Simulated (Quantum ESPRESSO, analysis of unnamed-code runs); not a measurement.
# Vibrations at H_i in TiO2 (I4_1/amd) from displaced atoms (Quantum ESPRESSO)

Aim: the highest vibrational modes at H_i in TiO2 (I4_1/amd), charge 0, from forces under small displacements. Model: a cell of 48 host atoms with 1 H put in.

Program: Quantum ESPRESSO 7.5. Level of theory: Quantum ESPRESSO plane-wave DFT, PBE, GBRV 1.5 PBE potentials; relaxation and finite-displacement force constants of a defect supercell. Results are calculated unless marked as measured.

## 1. Set-up

The cell holds 49 atoms: 16 Ti, 32 O and 1 H. Its edges and angles: a = 7.604 Å, b = 7.604 Å, c = 9.698 Å, α = 90.0°, β = 90.0°, γ = 90.0°. It derives from TiO2. Nearest the centre at fractional (0.375, 0.250, 0.479): H49 at 0.01 Å, Ti2 at 0.96 Å, O29 at 0.98 Å, O12 at 2.06 Å, O10 at 2.22 Å, O22 at 2.22 Å, Ti27 at 2.40 Å, O8 at 2.41 Å.

The host's cell was relaxed beforehand at this level; the supercell's shortest repeat is 7.6 Å, and it is sampled at the zone centre.

## 2. Relaxation

Harmonic modes want a structure without forces; the start is slightly displaced and has no symmetry.

pw.in

```
&CONTROL
  calculation = 'relax'
  prefix = 'pwscf'
  outdir = './tmp'
  pseudo_dir = './pseudo'
  tprnfor = .true.
  disk_io = 'low'
  nstep = 90
  forc_conv_thr = 0.00047
  etot_conv_thr = 0.0001
/
&SYSTEM
  ibrav = 0
  A = 7.60375211
  nat = 49
  ntyp = 3
  ecutwfc = 45
  ecutrho = 360
  nbnd = 201
  occupations = 'smearing'
  smearing = 'fd'
  degauss = 0.00073499
  nspin = 2
  starting_magnetization(1) = 0.0417
  starting_magnetization(2) = 0.0833
  starting_magnetization(3) = 0.5
  tot_magnetization = 1
  nosym = .true.
/
&ELECTRONS
  conv_thr = 5d-08
  electron_maxstep = 100
  mixing_beta = 0.3
/
&IONS
  ion_dynamics = 'bfgs'
/
ATOMIC_SPECIES
Ti    47.8670 ti_pbe_v1.4.uspp.F.UPF
O     15.9990 o_pbe_v1.2.uspp.F.UPF
H      1.0080 h_pbe_v1.4.uspp.F.UPF
CELL_PARAMETERS alat
   0.9999999997    0.0000000000    0.0000000000
   0.0000000000    0.9999999997    0.0000000000
   0.0000000000    0.0000000000    1.2754631226
ATOMIC_POSITIONS alat
Ti    -0.0014809496   -0.0005774808   -0.0011305616
Ti     0.2515449241    0.2488328981    0.6365947949
Ti     0.0017521886    0.2502799548    0.3167578173
Ti     0.2476221145   -0.0015670360    0.9573646302
O     -0.0011851080    0.2522689573    0.5813624180
O      0.2509520643   -0.0004140956    1.2216672240
O     -0.0018396291   -0.0005873596    0.2643387882
O      0.2506521552    0.2519056141    0.9017161464
O      0.0010827797    0.2516467524    0.0541270843
O      0.2496421230   -0.0003375262    0.6909982876
O     -0.0013646011   -0.0036336614    1.0137259873
O      0.2496976046    0.2476540437    0.3708247316
Ti    -0.0037266101    0.4956982684    0.0039623533
Ti     0.2495478330    0.7493565038    0.6355725230
Ti     0.0017645043    0.7492941674    0.3163530947
Ti     0.2493320747    0.5011096999    0.9568971881
O      0.0011966040    0.7493659957    0.5853240968
O      0.2520801450    0.4949722234    1.2140119619
O     -0.0036588015    0.4996610718    0.2674161157
O      0.2499090835    0.7507807901    0.8995575287
O      0.0019441705    0.7498740937    0.0538724567
O      0.2501616280    0.5011538007    0.6936698714
O      0.0003500002    0.4994444171    1.0113323743
O      0.2471909671    0.7502953156    0.3767785367
Ti     0.5006245219   -0.0010178612   -0.0000824261
Ti     0.7518933461    0.2478799187    0.6343761841
Ti     0.4966309118    0.2476270520    0.3193769282
Ti     0.7513196092   -0.0028816574    0.9539828635
O      0.4999183209    0.2489370080    0.5800046426
O      0.7504609123    0.0007317394    1.2201566873
O      0.5005140605   -0.0011064721    0.2645786151
O      0.7475591245    0.2498660582    0.9007202238
O      0.5036788531    0.2505675950    0.0559479951
O      0.7535299113   -0.0010491007    0.6932131958
O      0.4963241037   -0.0005043852    1.0128849495
O      0.7514460908    0.2483083114    0.3751634580
Ti     0.4998293770    0.5020663158    0.0035107533
Ti     0.7492520252    0.7488181296    0.6400029811
Ti     0.5009284430    0.7476085214    0.3165979519
Ti     0.7491769034    0.4990177228    0.9554418463
O      0.4982090591    0.7521973826    0.5813340195
O      0.7539490951    0.5021853782    1.2175444635
O      0.5000288925    0.4992930388    0.2625844165
O      0.7512485048    0.7502917522    0.9002471994
O      0.4981667800    0.7479611664    0.0597805551
O      0.7495238466    0.4980031201    0.6971477360
O      0.5013711097    0.5030060113    1.0147943738
O      0.7519865365    0.7508939290    0.3711429971
H      0.3759329026    0.2509357142    0.6090821276
K_POINTS gamma
```

Command:

```
$ OMP_NUM_THREADS=1 mpirun -n 4 pw.x -in pw.in > pw.out
```

Output:

```text
[shortened: banners, details of potentials and solvers, and blank lines are left out]
     gamma-point specific algorithms are used
     one sub-group per band group will be used
     scalapack distributed-memory algorithm (size of sub-group:  2*  2 procs)
     bravais-lattice index     =            0
     lattice parameter (alat)  =      14.3690  a.u.
     unit-cell volume          =    3783.9759 (a.u.)^3
     number of atoms/cell      =           49
     number of atomic types    =            3
     number of electrons       =       385.00 (up: 193.00, down: 192.00)
     number of Kohn-Sham states=          201
     kinetic-energy cutoff     =      45.0000  Ry
     charge density cutoff     =     360.0000  Ry
     scf convergence threshold =      5.0E-08
     mixing beta               =       0.3000
     number of iterations used =            8  plain     mixing
     energy convergence thresh.=      1.0E-04
     force convergence thresh. =      4.7E-04
     Exchange-correlation=  SLA  PW   PBX  PBC
                           (   1   4   3   4   0   0   0)
     nstep                     =           90
     crystal axes: (cart. coord. in units of alat)
               a(1) = (   1.000000   0.000000   0.000000 )
               a(2) = (   0.000000   1.000000   0.000000 )
               a(3) = (   0.000000   0.000000   1.275463 )
     PseudoPot. # 1 for Ti read from file:
     ti_pbe_v1.4.uspp.F.UPF
     Pseudo is Ultrasoft + core correction, Zval = 12.0
[...]
PseudoPot. # 2 for O  read from file:
     o_pbe_v1.2.uspp.F.UPF
     Pseudo is Ultrasoft + core correction, Zval =  6.0
[...]
PseudoPot. # 3 for H  read from file:
     h_pbe_v1.4.uspp.F.UPF
     Pseudo is Ultrasoft, Zval =  1.0
     atomic species   valence    mass     pseudopotential
     Ti               12.00    47.86700     Ti( 1.00)
     O                 6.00    15.99900     O ( 1.00)
     H                 1.00     1.00800     H ( 1.00)
     Starting magnetic structure
     atomic species   magnetization
     Ti              0.042
     O               0.083
     H               0.500
     No symmetry found
     site n.     atom                  positions (alat units)
         1        Ti     tau(   1) = (  -0.0014809  -0.0005775  -0.0011306  )
         2        Ti     tau(   2) = (   0.2515449   0.2488329   0.6365948  )
         3        Ti     tau(   3) = (   0.0017522   0.2502800   0.3167578  )
         4        Ti     tau(   4) = (   0.2476221  -0.0015670   0.9573646  )
[...]
number of k points=     1  Fermi-Dirac smearing, width (Ry)=  0.0007
                       cart. coord. in units 2pi/alat
        k(    1) = (   0.0000000   0.0000000   0.0000000), wk =   1.0000000
     Dense  grid:   218226 G-vectors     FFT dimensions: (  90,  90, 120)
     Smooth grid:    77178 G-vectors     FFT dimensions: (  64,  64,  80)
     Check: negative core charge=   -0.000011
     Generating pointlists ...
     new r_m :   0.0526 (alat units)  0.7552 (a.u.) for type    1
     new r_m :   0.0525 (alat units)  0.7549 (a.u.) for type    2
     new r_m :   0.0525 (alat units)  0.7549 (a.u.) for type    3
     starting charge     368.9992, renormalised to     385.0000
     Self-consistent Calculation
     iteration #  1     ecut=    45.00 Ry     beta= 0.30
     total energy              =   -2945.58401838 Ry
     estimated scf accuracy    <      10.13475842 Ry
     total magnetization       =     1.00 Bohr mag/cell
     absolute magnetization    =     3.40 Bohr mag/cell
     iteration #  2     ecut=    45.00 Ry     beta= 0.30
     total energy              =   -2947.79814362 Ry
     estimated scf accuracy    <       1.11794752 Ry
     total magnetization       =     1.00 Bohr mag/cell
[...]
c_bands:  1 eigenvalues not converged
[...]
c_bands:  3 eigenvalues not converged
[...]
[... 695 further cycles ...]
[...]
iteration # 11     ecut=    45.00 Ry     beta= 0.30
     total energy              =   -2948.96906198 Ry
     estimated scf accuracy    <          1.8E-09 Ry
     total magnetization       =     1.00 Bohr mag/cell
     absolute magnetization    =     1.35 Bohr mag/cell
     iteration # 12     ecut=    45.00 Ry     beta= 0.30
     Magnetic moment per site  (integrated on atomic sphere of radius R)
     atom   1 (R=0.053)  charge=  2.8155  magn=  0.0159
     atom   2 (R=0.053)  charge=  2.8158  magn=  0.0123
     atom   3 (R=0.053)  charge=  2.8137  magn=  0.0187
     atom   4 (R=0.053)  charge=  2.8141  magn=  0.0146
[...]
End of self-consistent calculation
 ------ SPIN UP ------------
          k = 0.0000 0.0000 0.0000 (  9686 PWs)   bands (ev):
   -49.3733 -49.3678 -49.3349 -49.3313 -49.2650 -49.2589 -49.2494 -49.2422
   -49.2410 -49.2354 -49.2312 -49.2194 -49.2122 -49.2092 -49.2015 -49.1870
   -25.8312 -25.7792 -25.7569 -25.7305 -25.7113 -25.7026 -25.6965 -25.6848
   -25.6807 -25.6753 -25.6752 -25.6633 -25.6445 -25.6070 -25.6025 -25.5931
[...]
10.3264
 ------ SPIN DOWN ----------
          k = 0.0000 0.0000 0.0000 (  9686 PWs)   bands (ev):
   -49.3163 -49.3119 -49.2658 -49.2465 -49.2058 -49.2011 -49.1838 -49.1807
   -49.1781 -49.1737 -49.1571 -49.1452 -49.1380 -49.1342 -49.1269 -49.1013
   -25.7868 -25.7421 -25.7206 -25.6823 -25.6662 -25.6564 -25.6371 -25.6367
   -25.6290 -25.6195 -25.6003 -25.5978 -25.5871 -25.5400 -25.5395 -25.5267
[...]
10.4002
     the spin up/dw Fermi energies are     9.3674    8.6260 ev
!    total energy              =   -2948.96906198 Ry
     estimated scf accuracy    <          6.3E-11 Ry
     smearing contrib. (-TS)   =      -0.00000002 Ry
     internal energy E=F+TS    =   -2948.96906196 Ry
     The total energy is F=E-TS. E is the sum of the following terms:
     one-electron contribution =   -1311.33060389 Ry
     hartree contribution      =     822.35724101 Ry
     xc contribution           =    -522.89076580 Ry
     ewald contribution        =   -1937.10493329 Ry
     total magnetization       =     1.00 Bohr mag/cell
     absolute magnetization    =     1.35 Bohr mag/cell
     convergence has been achieved in  12 iterations
     Forces acting on atoms (cartesian axes, Ry/au):
     atom    1 type  1   force =    -0.00009570   -0.00001486    0.00009538
     atom    2 type  1   force =    -0.00031118   -0.00007216   -0.00013305
     atom    3 type  1   force =    -0.00012322   -0.00005965   -0.00012506
     atom    4 type  1   force =    -0.00003493    0.00013394    0.00006930
[...]
Total force =     0.002257     Total SCF correction =     0.000022
     Energy error            =      9.3E-06 Ry
     Gradient error          =      4.7E-04 Ry/Bohr
     bfgs converged in  55 scf cycles and  53 bfgs steps
     (criteria: energy <  1.0E-04 Ry, force <  4.7E-04 Ry/Bohr)
     End of BFGS Geometry Optimization
     Final energy             =   -2948.9690619800 Ry
Begin final coordinates
ATOMIC_POSITIONS (alat)
Ti              -0.0024677142       -0.0071416172       -0.0009361130
Ti               0.2358321703        0.2374588396        0.6406717763
Ti              -0.0022070348        0.2451038000        0.3142421395
Ti               0.2486120539       -0.0016000375        0.9591666577
[...]
End final coordinates
   JOB DONE.
```

Elapsed: 49 min, on 4 MPI ranks of Arm Neoverse V1, shared host; peak memory 1.4 GiB; 3.3 h of CPU time.

The steps of the relaxation (22 of 55):

| step | energy less that of the first step (eV) |
| --- | --- |
| 0 | 0.0000 |
| 3 | -8.5149 |
| 5 | -9.3256 |
| 8 | -9.8481 |
| 10 | -10.2027 |
| 13 | -10.9027 |
| 15 | -11.2774 |
| 18 | -11.8094 |
| 21 | -12.0471 |
| 23 | -12.1611 |
| 26 | -12.2445 |
| 28 | -12.2751 |
| 31 | -12.3058 |
| 33 | -12.3202 |
| 36 | -12.3387 |
| 39 | -12.3458 |
| 41 | -12.3488 |
| 44 | -12.3518 |
| 46 | -12.3529 |
| 49 | -12.3539 |
| 51 | -12.3543 |
| 54 | -12.3547 |

The atoms that moved most (Å):

| atom | dx | dy | dz | length |
| --- | --- | --- | --- | --- |
| H49 | 0.920 | 1.286 | 0.010 | 1.581 |
| O29 | -0.019 | 0.315 | 0.085 | 0.327 |
| O34 | -0.186 | -0.009 | -0.024 | 0.188 |
| Ti2 | -0.119 | -0.086 | 0.031 | 0.151 |
| O41 | -0.006 | -0.136 | -0.004 | 0.136 |
| O10 | 0.123 | -0.015 | -0.008 | 0.124 |
| O47 | -0.028 | -0.096 | -0.038 | 0.107 |
| Ti26 | 0.052 | -0.079 | 0.047 | 0.106 |

First to last step the energy falls by 12.355 eV; the largest move, 1.58 Å, is that of H49.

## 3. Displaced atoms

Forces at +u and −u give one row of force constants by a central difference; the threshold is tighter, since small differences of forces are read.

4 atoms, the light atom and those nearest to it (O22, O29, O46 and H49) are moved by ±0.015 Å along x, y and z, one at a time: 24 runs. The first:

pw.in

```
&CONTROL
  calculation = 'scf'
  prefix = 'pwscf'
  outdir = './tmp'
  pseudo_dir = './pseudo'
  tprnfor = .true.
  disk_io = 'low'
/
&SYSTEM
  ibrav = 0
  A = 7.60375211
  nat = 49
  ntyp = 3
  ecutwfc = 45
  ecutrho = 360
  nbnd = 201
  occupations = 'smearing'
  smearing = 'fd'
  degauss = 0.00073499
  nspin = 2
  starting_magnetization(1) = 0.0417
  starting_magnetization(2) = 0.0833
  starting_magnetization(3) = 0.5
  tot_magnetization = 1
  nosym = .true.
/
&ELECTRONS
  conv_thr = 1d-09
  electron_maxstep = 100
  mixing_beta = 0.3
  startingpot = 'file'
  startingwfc = 'file'
/
ATOMIC_SPECIES
Ti    47.8670 ti_pbe_v1.4.uspp.F.UPF
O     15.9990 o_pbe_v1.2.uspp.F.UPF
H      1.0080 h_pbe_v1.4.uspp.F.UPF
CELL_PARAMETERS alat
   0.9999999997    0.0000000000    0.0000000000
   0.0000000000    0.9999999997    0.0000000000
   0.0000000000    0.0000000000    1.2754631226
ATOMIC_POSITIONS alat
Ti    -0.0024677142   -0.0071416172   -0.0009361130
Ti     0.2358321703    0.2374588397    0.6406717763
[... 7 atom lines left out ...]
O      0.2657575985   -0.0022893425    0.6899821010
[... 1 atom line left out ...]
O      0.2496373877    0.2404708857    0.3781731672
[... 9 atom lines left out ...]
O      0.2508140716    0.4967064602    0.6933934436
[... 6 atom lines left out ...]
O      0.4973888459    0.2903474524    0.5911380558
[... 19 atom lines left out ...]
H      0.4969525483    0.4200081247    0.6103659794
K_POINTS gamma
```

Output:

```text
[shortened: banners, details of potentials and solvers, and blank lines are left out]
[banner, memory and clock lines left out]
     gamma-point specific algorithms are used
     one sub-group per band group will be used
     bravais-lattice index     =            0
     lattice parameter (alat)  =      14.3690  a.u.
     unit-cell volume          =    3783.9759 (a.u.)^3
     number of atoms/cell      =           49
     number of atomic types    =            3
     number of electrons       =       385.00 (up: 193.00, down: 192.00)
     number of Kohn-Sham states=          201
     kinetic-energy cutoff     =      45.0000  Ry
     charge density cutoff     =     360.0000  Ry
     scf convergence threshold =      1.0E-09
     mixing beta               =       0.3000
     number of iterations used =            8  plain     mixing
     Exchange-correlation=  SLA  PW   PBX  PBC
                           (   1   4   3   4   0   0   0)
     crystal axes: (cart. coord. in units of alat)
[...]
total energy              =   -2948.97008805 Ry
     estimated scf accuracy    <       0.02422724 Ry
     total magnetization       =     1.00 Bohr mag/cell
[...]
iteration # 17     ecut=    45.00 Ry     beta= 0.30
[...]
k = 0.0000 0.0000 0.0000 (  9686 PWs)   bands (ev):
   -49.3744 -49.3688 -49.3341 -49.3309 -49.2658 -49.2598 -49.2496 -49.2425
[...]
k = 0.0000 0.0000 0.0000 (  9686 PWs)   bands (ev):
   -49.3178 -49.3135 -49.2650 -49.2457 -49.2071 -49.2025 -49.1839 -49.1811
[...]
the spin up/dw Fermi energies are     9.3683    8.6266 ev
!    total energy              =   -2948.96903647 Ry
     estimated scf accuracy    <          9.6E-10 Ry
[...]
total magnetization       =     1.00 Bohr mag/cell
     absolute magnetization    =     1.35 Bohr mag/cell
     convergence has been achieved in  17 iterations
     Forces acting on atoms (cartesian axes, Ry/au):
     atom    1 type  1   force =    -0.00013002   -0.00000224    0.00012123
[...]
Total force =     0.004042     Total SCF correction =     0.000082
```

Elapsed: 65 s, on 4 MPI ranks; peak memory 1.4 GiB.

Force on H49 when it is itself moved (eV/Å):

| move | Fx | Fy | Fz |
| --- | --- | --- | --- |
| −x | 0.0381 | -0.0036 | -0.0058 |
| +x | -0.0302 | -0.0004 | -0.0054 |
| −y | 0.0022 | 0.6708 | 0.0901 |
| +y | 0.0053 | -0.5933 | -0.0869 |
| −z | 0.0037 | 0.0864 | 0.0367 |
| +z | 0.0041 | -0.0898 | -0.0507 |

The 24 runs took 25 min together.

## 4. The modes

The force constants among the moved atoms are symmetrised, corrected on the diagonal by the sum over all atoms, weighted by the masses and diagonalised.

Frequencies (cm⁻¹): 229, 258, 332, 396, 474, 490, 510, 583, 584, 765, 809, 3505.

The highest, neighbours within 1.3 cm⁻¹ together:

| mode (cm⁻¹) | modes | mostly on | share |
| --- | --- | --- | --- |
| 3505 | 1 | H49 | 0.94 |
| 809 | 1 | H49 | 0.89 |
| 765 | 1 | H49 | 0.92 |
| 583 | 2 | 3 O atoms | 0.97 |
| 510 | 1 | 3 O atoms | 0.95 |
| 490 | 1 | 2 O atoms | 0.98 |
| 474 | 1 | 3 O atoms | 1.00 |
| 396 | 1 | O29 | 0.78 |

With one mass changed (modes that lie mostly on that atom and can be followed):

| atom | new mass (u) | mode (cm⁻¹) | with the new mass (cm⁻¹) | old over new |
| --- | --- | --- | --- | --- |
| H49 | 2.014 | 3506 | 2549 | 1.375 |
| H49 | 2.014 | 809 | 641 | 1.263 |
| H49 | 2.014 | 765 | 560 | 1.366 |

## 5. What came out

| Property | Result |
| --- | --- |
| atoms displaced | 4 |
| highest modes | 3505, 809, 765, 583 (2 modes) cm⁻¹ |
| highest mode lies on | H49, share 0.94 |

The highest mode lies at 3505 cm⁻¹, with a share of 0.94 on H49. In the relaxed cell the nearest neighbours of H49 are O29 at 1.00 Å, O22 at 2.07 Å and O46 at 2.08 Å. Whether the electrons beyond those of H⁺ bind to the hydrogen or fill the cell's lowest conduction state wasn't tested here. A mass of 2.01 u on H49 moves the 3506 cm⁻¹ mode to 2549 cm⁻¹, a ratio of 1.375 against 1.414 for the atom alone on a fixed wall. The host's spectrum isn't part of this session; modes inside it are discrete here only because the other atoms are held. The runs told in this session's steps took 74 min of wall time together, on 4 MPI ranks. Limits: harmonic modes at zero temperature, one cell at the zone centre, and PBE's own bond lengths, which move frequencies by a few per cent; hydrogen in a bridge or a short hydrogen bond is strongly anharmonic, and modes on the outer displaced atoms depend on the cut.

[Logs are printed without paths, hosts, clocks, repeated set-up lines and the standing remarks that a program may print on its own settings, such as how far it seeks lower states.]

[Hosts, paths, dates, database ids (printed as entryN), source tags and the programs' standing remarks are cut or masked in the printed files.]
